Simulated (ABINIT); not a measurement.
An input for ABINIT 10.8.3 (SrTaNO2 (Pmm2)):

```
acell 3*1.0 Angstrom
rprim 
  4.055456000000 0.000000000000 0.000000000000
  0.000000000000 4.097852000000 0.000000000000
  0.000000000000 0.000000000000 4.075672000000
ntypat 4
znucl 38 73 7 8
natom 5
typat 1 2 3 4 4
xred 
  0.000000000000 0.000000000000 0.004458000000
  0.500000000000 0.500000000000 0.511321000000
  0.500000000000 0.000000000000 0.481143000000
  0.000000000000 0.500000000000 0.504843000000
  0.500000000000 0.500000000000 0.998236000000
pp_dirpath "pseudos"
pseudos "Sr.upf, Ta.upf, N.upf, O.upf"
ecut 36
ngkpt 2 2 2
nshiftk 1
shiftk 0 0 0
kptopt 1
chksymbreak 0
istwfk *1
occopt 1
irdwfk 1
optdriver 4
nband 64
gwcalctyp 10
ecutsigx 36
symsigma 1
nkptgw 8
kptgw 
  0.0000000000 0.0000000000 0.0000000000
  0.5000000000 0.0000000000 0.0000000000
  0.0000000000 0.5000000000 0.0000000000
  0.5000000000 0.5000000000 0.0000000000
  0.0000000000 0.0000000000 0.5000000000
  0.5000000000 0.0000000000 0.5000000000
  0.0000000000 0.5000000000 0.5000000000
  0.5000000000 0.5000000000 0.5000000000
bdgw 
  12 24
  12 24
  12 24
  12 24
  12 24
  12 24
  12 24
  12 24
ecuteps 3.9
irdscr 1
ppmodel 1
irdqps 1
indata_prefix "in"
outdata_prefix "out"
tmpdata_prefix "tmp"
```

```sh
OMP_NUM_THREADS=1 mpirun -n 8 abinit run.abi > log
```

**Question.** How long will it take on 8 MPI ranks of Arm Neoverse V1, shared host, and how much memory?

It took 19 s; on shared hardware allow 9.5 s to 38 s. Peak host memory was 2.2 GiB.

[Paths, hosts, dates, memory and timing lines, banners, echoed tables and standing remarks are left out of the program output.]

[Logs are printed without paths, hosts, clocks, repeated set-up lines and the standing remarks that a program may print on its own settings, such as how far it seeks lower states.]

[Runs of the session that timed out or met a known fault of the program may be left out.]

[Hosts, paths, dates, database ids (printed as entryN), source tags and the programs' standing remarks are cut or masked in the printed files.]

[G0W0 gaps are taken among the corrected bands and points alone; a level outside them can change the order at an edge.]

[Where the unnamed code stands beside ABINIT at settings called matched, ABINIT's density can come from a denser mesh and the files from another edition; pairs whose starting gaps differed by over 0.03 eV were left out, so agreement reads better than it is.]
